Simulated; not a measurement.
**The energy per atom of Ti2C (Fd-3m)**

Wanted: Ti2C (Fd-3m) at rest, in the settings of the defect cells.

Calculated with an electronic-structure code; plane-wave PAW DFT, r2SCAN; relaxation of a reference phase for chemical potentials; PAW set soft_1.

### 1. The starting structure

It takes space group Fd-3m (No. 227, cubic). The conventional cell has a = 8.625 Å, b = 8.625 Å, c = 8.625 Å, α = 90.00°, β = 90.00°, γ = 90.00°. Nearest to Ti lie 3 C at 2.11 Å. Nearest to C lie 6 Ti at 2.11 Å. Farther neighbours are not listed.

### 2. Reference phase

Lattice and positions are set free, within the symmetry that the program keeps.

Input file r2scan/input.yaml:

```yaml
crystal:
  lattice:
    - [0.0, 4.3124976, 4.3124976]
    - [4.3124976, 0.0, 4.3124976]
    - [4.3124976, 4.3124976, 0.0]
  atoms:
    - { symbol: Ti, position: [0.35681086, 0.88106305, 0.88106305] }
    - { symbol: Ti, position: [0.88106305, 0.88106305, 0.88106305] }
    - { symbol: Ti, position: [0.88106305, 0.88106305, 0.35681086] }
    - { symbol: Ti, position: [0.36893695, 0.89318914, 0.36893695] }
    - { symbol: Ti, position: [0.36893695, 0.36893695, 0.36893695] }
    - { symbol: Ti, position: [0.89318914, 0.36893695, 0.36893695] }
    - { symbol: Ti, position: [0.36893695, 0.36893695, 0.89318914] }
    - { symbol: Ti, position: [0.88106305, 0.35681086, 0.88106305] }
    - { symbol: C, position: [0.125, 0.125, 0.125] }
    - { symbol: C, position: [0.625, 0.125, 0.125] }
    - { symbol: C, position: [0.125, 0.125, 0.625] }
    - { symbol: C, position: [0.125, 0.625, 0.125] }
basis:
  ecutwfc: 500
  xc_grid: 2
hamiltonian:
  xc: r2scan
  pseudopotentials: { kind: paw, paw: { folder: soft_1 } }
kpoints:
  mp_grid: { grid: [8, 8, 8] }
scf:
  occupations: { method: fermi_dirac, width: 0.05 }
  max_iter: 150
output:
  forces: true
  stress: true
relax:
  f_tol: 0.01
  max_steps: 60
  cell: {}
checkpoint:
  write: "../r2scan.run"
  compress: false
  write_wavefunctions: false
  write_every: 100000
```

Run with:

```
> dft run input.yaml --threads 4 --pin off --max-ram 6594MiB --backend cpu --events-out ev --progress --plain --runs-dir out
```

Numbers of over 12 decimals in the logs are rounded to 6 here.

The program printed:

```text
[... repeated set-up lines and file paths are left out, and long positions are rounded to six places ...]
Engine: dft, aarch64-unknown-linux-gnu
Pseudopotentials: kind: paw
Pseudopotential: Ti, paw, valence charge 12, recommended cutoff 500 eV (meta_gga), soft_1/Ti.paw
Pseudopotential: C, paw, valence charge 4, recommended cutoff 500 eV (meta_gga), soft_1/C.paw
Functional definition: r2SCAN
  parameter k0 = 0.174
  parameter k1 = 0.065
  parameter a1 = 4.9479
  exchange = r2scan_x(k0 = k0, k1 = k1, a1 = a1)
  correlation = r2scan_c
Crystal: 12 atoms, lattice volume = 160.405 Å³
Basis set: ecut = 500 eV, 4015 PW (Γ), exchange–correlation on 90×90×90 points (8 copies of the dense FFT grid, shifted against one another)
Bands: 68, of which v1, the nominal top of the filled ones, is band 56 counted from 1 (55 counted from 0)
Symmetry: 48 space group operations
Space group: Fd-3m (ITA 227), of the structure as read, at distance tolerance 5.4e-5 Å
k-points: 29 of 512
Non-local potential: Ti, projectors of the file, l = 0: 3, l = 1: 2, l = 2: 3, l = 3: 1
Non-local potential: C, projectors of the file, l = 0: 2, l = 1: 2, l = 2: 1
PAW form: soft (Blöchl's): semilocal exchange-correlation on the pseudo side does not see the compensation charge
PAW frozen core: Ti, regenerated for the run's functional (the file was generated under x = pbe(κ = 0.804, μ = 0.219515), c = pbe(β = 0.066725))
PAW frozen core: C, regenerated for the run's functional (the file was generated under x = pbe(κ = 0.804, μ = 0.219515), c = pbe(β = 0.066725))
PAW one-centre angular grid: Ti, 590 points (default); XC on 160 Gauss nodes
PAW one-centre angular grid: C, 302 points (default); XC on 219 of its mesh's 2255 points in the sphere
Initial density: superposition of atomic densities (chi_scale 0.1, normalization cell, long waves kept (reshape's long-wave potential 0.04 eV rms))
Initial wavefunctions: pseudopotential atomic-orbital guess
Functional: x = r2scan, c = r2scan; τ floored in thin density (d = 2e-4 eV/Å³)
SCF iter   1: F=—  HF=-21057.367546 eV  |F-HF|=—  |Δ(HF+E_count)|=         —  Δρ=1.13e-1  dr2=3.27e1  dr2_τ=2.74e0  ethr=3.10e-3  ⟨swp⟩=5.4  Hψ=6649  notcnv=0  defer=3
preconditioner: auto → Kerker (q_TF=auto, 2.570 Å⁻¹)  [metal: Δε(μ)=0.052 eV  Ē_g=6.720 eV  σ=0.050 eV  W_gap=0.25  n_scr=58 (ndim 8)  ℏωp=20.3 eV  f_vac=0.000  D(μ)=3.97/eV (n_scr^D=26)]
SCF iter   2: F=—  HF=-21050.982325 eV  |F-HF|=—  |Δ(HF+E_count)|=    6.39e0  Δρ=3.09e-2  dr2=2.93e0  dr2_τ=4.24e-1  ethr=3.10e-3  ⟨swp⟩=3.6  Hψ=4689  notcnv=0  defer=59
SCF iter   3: F=—  HF=-21050.733301 eV  |F-HF|=—  |Δ(HF+E_count)|=   2.49e-1  Δρ=1.56e-2  dr2=4.66e-1  dr2_τ=1.83e-2  ethr=2.62e-3  ⟨swp⟩=2.4  Hψ=3245  notcnv=0  defer=49
SCF iter   4: F=—  HF=-21050.751872 eV  |F-HF|=—  |Δ(HF+E_count)|=   1.86e-2  Δρ=2.99e-3  dr2=3.48e-2  dr2_τ=7.88e-4  ethr=4.16e-4  ⟨swp⟩=2.2  Hψ=2803  notcnv=0  defer=49
SCF iter   5: F=—  HF=-21050.749087 eV  |F-HF|=—  |Δ(HF+E_count)|=   2.79e-3  Δρ=1.38e-3  dr2=3.89e-3  dr2_τ=7.19e-5  ethr=3.11e-5  ⟨swp⟩=2.1  Hψ=3002  notcnv=0  defer=49
SCF iter   6: F=—  HF=-21050.748732 eV  |F-HF|=—  |Δ(HF+E_count)|=   3.55e-4  Δρ=4.24e-4  dr2=3.94e-4  dr2_τ=1.90e-5  ethr=3.48e-6  ⟨swp⟩=3.0  Hψ=4093  notcnv=0  defer=50
SCF iter   7: F=—  HF=-21050.748663 eV  |F-HF|=—  |Δ(HF+E_count)|=   6.96e-5  Δρ=1.21e-4  dr2=4.10e-5  dr2_τ=5.36e-7  ethr=3.52e-7  ⟨swp⟩=2.0  Hψ=2500  notcnv=0  defer=50
SCF iter   8: F=—  HF=-21050.748501 eV  |F-HF|=—  |Δ(HF+E_count)|=   1.62e-4  Δρ=2.24e-5  dr2=1.32e-6  dr2_τ=1.95e-8  ethr=3.66e-8  ⟨swp⟩=2.0  Hψ=2631  notcnv=0  defer=50
SCF iter   9: F=-21050.748501 eV  HF=-21050.748501 eV  |F-HF|=1.68e-8  |Δ(HF+E_count)|=   8.79e-8  Δρ=5.72e-6  dr2=5.78e-8  dr2_τ=1.51e-9  ethr=8.93e-11  ⟨swp⟩=2.8  Hψ=7382  notcnv=0
SCF 1 converged in 9 iterations: F = -21050.748501 eV  dr2 = 5.78e-8
  greatest PAW one-centre occupation: 1.000 electrons in one spin orbital (limit 2), on the Ti atom at site 7 (counted from 0), in its partial waves of l = 0
relax step   1: F+E_penalty+E_count = -21050.74850094 eV  Δ(F+E_penalty+E_count) = +0.000e0 eV  max|allowed force component| = 5.252e-2 eV/Å  Δτ_max = 0.0000 Å  P = -0.540 GPa  Ω = 160.405 Å³  (9 SCF iters, dr2 threshold 1.00e-7 eV, accepted)
[... the SCF cycles and remarks between the steps are left out from here to the last step ...]
relax step   2: F+E_penalty+E_count = -21050.74869694 eV  Δ(F+E_penalty+E_count) = -1.960e-4 eV  max|allowed force component| = 2.668e-2 eV/Å  Δτ_max = 0.0067 Å  P = -0.305 GPa  Ω = 160.715 Å³  energy of the carried Pulay correction = -1.945e-4 eV  (6 SCF iters, dr2 threshold 7.29e-7 eV, accepted)
relax step   3: F+E_penalty+E_count = -21050.75015377 eV  Δ(F+E_penalty+E_count) = -1.457e-3 eV  max|allowed force component| = 4.989e-3 eV/Å  Δτ_max = 0.0038 Å  P = +0.240 GPa  Ω = 159.968 Å³  energy of the carried Pulay correction = +2.746e-4 eV  (5 SCF iters, dr2 threshold 2.33e-7 eV, accepted)
relax step   4: F+E_penalty+E_count = -21050.75014338 eV  Δ(F+E_penalty+E_count) = +1.038e-5 eV  max|allowed force component| = 2.304e-3 eV/Å  Δτ_max = 0.0002 Å  P = -0.045 GPa  Ω = 160.224 Å³  energy of the carried Pulay correction = +1.133e-4 eV  (5 SCF iters, dr2 threshold 1.44e-7 eV, accepted)
Initial wavefunctions: pseudopotential atomic-orbital guess (no wavefunctions were taken with the density)
iter 1 solved again at ethr=2.66e-7 eV; its pass at ethr=3.10e-3 eV (dr2=2.98e-4 eV) is discarded
SCF iter   1: F=—  HF=-21050.750204 eV  |F-HF|=—  |Δ(HF+E_count)|=         —  Δρ=4.55e-6  dr2=2.45e-8  dr2_τ=8.44e-9  ethr=2.66e-7  ⟨swp⟩=3.0  Hψ=11655  notcnv=0
eigensolver tolerance schedule: the retry pair's looser diagonalisation over-reported the residual by 12138.38 of it (diagonalisation noise at an unbounded share of the residual, at the tolerance the schedule requests for it); [...]
SCF iter   2: F=—  HF=-21050.750052 eV  |F-HF|=—  |Δ(HF+E_count)|=   1.52e-4  Δρ=2.21e-6  dr2=1.13e-8  dr2_τ=3.47e-10  ethr=2.19e-11  ⟨swp⟩=2.9  Hψ=3873  notcnv=0
SCF iter   3: F=—  HF=-21050.750052 eV  |F-HF|=—  |Δ(HF+E_count)|=  6.98e-10  Δρ=1.02e-6  dr2=3.33e-9  dr2_τ=7.69e-11  ethr=1.00e-11  ⟨swp⟩=2.1  Hψ=2232  notcnv=0
SCF iter   4: F=-21050.750052 eV  HF=-21050.750052 eV  |F-HF|=2.18e-11  |Δ(HF+E_count)|=  8.73e-11  Δρ=2.03e-7  dr2=7.51e-11  dr2_τ=5.38e-12  ethr=1.00e-12  ⟨swp⟩=3.0  Hψ=7301  notcnv=0
SCF 5 converged in 4 iterations: F = -21050.750052 eV  dr2 = 7.51e-11
relax step   5: F+E_penalty+E_count = -21050.75005177 eV  Δ(F+E_penalty+E_count) = +9.161e-5 eV  max|allowed force component| = 2.340e-3 eV/Å  Δτ_max = 0.0000 Å  P = -0.046 GPa  Ω = 160.224 Å³  stress off target by 4.60e-2 GPa  SCF on the basis re-selected at this cell (its energy is not comparable with the rows above)  (4 SCF iters)
basis re-selected at this cell: Δ(F+E_penalty+E_count) = +9.161e-5 eV, ΔP = -0.001 GPa vs the last step (what re-selecting the basis moved, of the pressure what is left beyond the Pulay correction that the steps carried, after the strain that the cell walked [...]
SCF converged after 4 iterations
Free energy (F): -21050.750052 eV
Harris-Foulkes:  -21050.750052 eV  (|F-HF|=2.18e-11)
Internal energy: -21050.713105 eV  (E = F + TS)
E sigma→0 (E₀):  -21050.731578 eV
Entropy (-TS):   -0.036947 eV (-3.079 meV/atom)
Fermi energy:    13.030841 eV
--- Per-component energies (eV) ---
  E_band       = -1324.169694
  E_kinetic    = 2590.276361
  E_local      = -7720.460204  (includes V_loc(G=0)·N_el)
  E_nonlocal   = 565.674883
  E_hartree    = 3074.127606
  E_xc         = -1087.085608
  E_vxc        = -1547.040703  (∫ρ·V_xc dr)
  E_paw        = -8806.048032  (= ΣΔE_a)
  E_vpaw       = -1456.854751  (= ΣTr[D̂ρ^β])
  E_aug_tail   = -0.000190  (compensation charges beyond the density's cutoff)
  E_vtau       = 95.979636  (kinetic-family band-sum trace: ∫τ·v_τ [+ j·A + Jᵃ·Aᵃ] dr)
  E_ewald      = -9665.071174
  E_core_change = -2.126746  (= ΣΔE_core)
  E_smearing   = -0.036947  (= −TS)
  E_closure    = -0.000000  (closes the sum)
  Σ components = -21050.750052   (vs F -21050.750052, Δ=0.00e0)
--- Forces (eV/Å), atoms counted from 1 ---
  atom   1  Ti     0.00234004    -0.00234004    -0.00234004
  atom   2  Ti     0.00234004     0.00234004     0.00234004
  atom   3  Ti    -0.00234004    -0.00234004     0.00234004
  atom   4  Ti     0.00234004    -0.00234004     0.00234004
  atom   5  Ti    -0.00234004    -0.00234004    -0.00234004
  atom   6  Ti    -0.00234004     0.00234004     0.00234004
  atom   7  Ti     0.00234004     0.00234004    -0.00234004
  atom   8  Ti    -0.00234004     0.00234004    -0.00234004
  atom   9  C     -0.00000000     0.00000000     0.00000000
  atom  10  C     -0.00000000     0.00000000    -0.00000000
  atom  11  C     -0.00000000     0.00000000     0.00000000
  atom  12  C      0.00000000     0.00000000     0.00000000
  max |Σ_I F_I| component: 2.73e-17 eV/Å
--- Stress (GPa, compression-positive) ---
       -0.045997       0.000000       0.000000
        0.000000      -0.045997       0.000000
        0.000000       0.000000      -0.045997
  P = ⅓ Tr σ = -0.0460 GPa (-0.460 kbar)
--- Relaxed structure (4 steps of the walk, 4 accepted, 1 SCFs on fresh bases) ---
  F+E_penalty+E_count = -21050.75005177 eV   max|allowed force component| = 2.340e-3 eV/Å   (the final SCF, on the basis selected at the relaxed cell)
  cell:  # Å, volume = 160.2241 Å³
    - [0, 4.310880, 4.310880]
    - [4.310880, 0, 4.310880]
    - [4.310880, 4.310880, 0]
  atoms:
    - { symbol: Ti, position: [0.356179, 0.881274, 0.881274] }
    - { symbol: Ti, position: [0.881274, 0.881274, 0.881274] }
    - { symbol: Ti, position: [0.881274, 0.881274, 0.356179] }
    - { symbol: Ti, position: [0.368726, 0.893821, 0.368726] }
    - { symbol: Ti, position: [0.368726, 0.368726, 0.368726] }
    - { symbol: Ti, position: [0.893821, 0.368726, 0.368726] }
    - { symbol: Ti, position: [0.368726, 0.368726, 0.893821] }
    - { symbol: Ti, position: [0.881274, 0.356179, 0.881274] }
    - { symbol: C, position: [0.125, 0.125, 0.125] }
    - { symbol: C, position: [0.625, 0.125, 0.125] }
    - { symbol: C, position: [0.125, 0.125, 0.625] }
    - { symbol: C, position: [0.125, 0.625, 0.125] }
```

Wall time 50 s (4 threads of Arm Neoverse V1, shared host); peak memory 0.94 GiB; 3.3 min of CPU time.

Little changed from the start: no atom moved by 0.005 Å and no cell edge by 0.1 %.

This step gave:

```
energy per atom on the program's zero : -1754.2276 eV
```

### 3. Summary of results

```
formation energy from Ti (hcp) and C (diamond) : -0.794 eV/atom
volume per atom, start and end                 : 13.37 and 13.35 Å³
cell vectors at the end, lengths               : 6.097, 6.097, 6.097 Å
```

**Reading.** The energy per atom is on the program's own zero and has a meaning only in differences between runs alike.

[Logs are printed without paths, hosts, clocks, repeated set-up lines and the standing remarks that a program may print on its own settings, such as how far it seeks lower states.]

[Elemental Th, Pa, Ac and Ra were run at their measured lattice, without relaxation.]

[Hosts, paths, dates, database ids (printed as entryN), source tags and the programs' standing remarks are cut or masked in the printed files.]
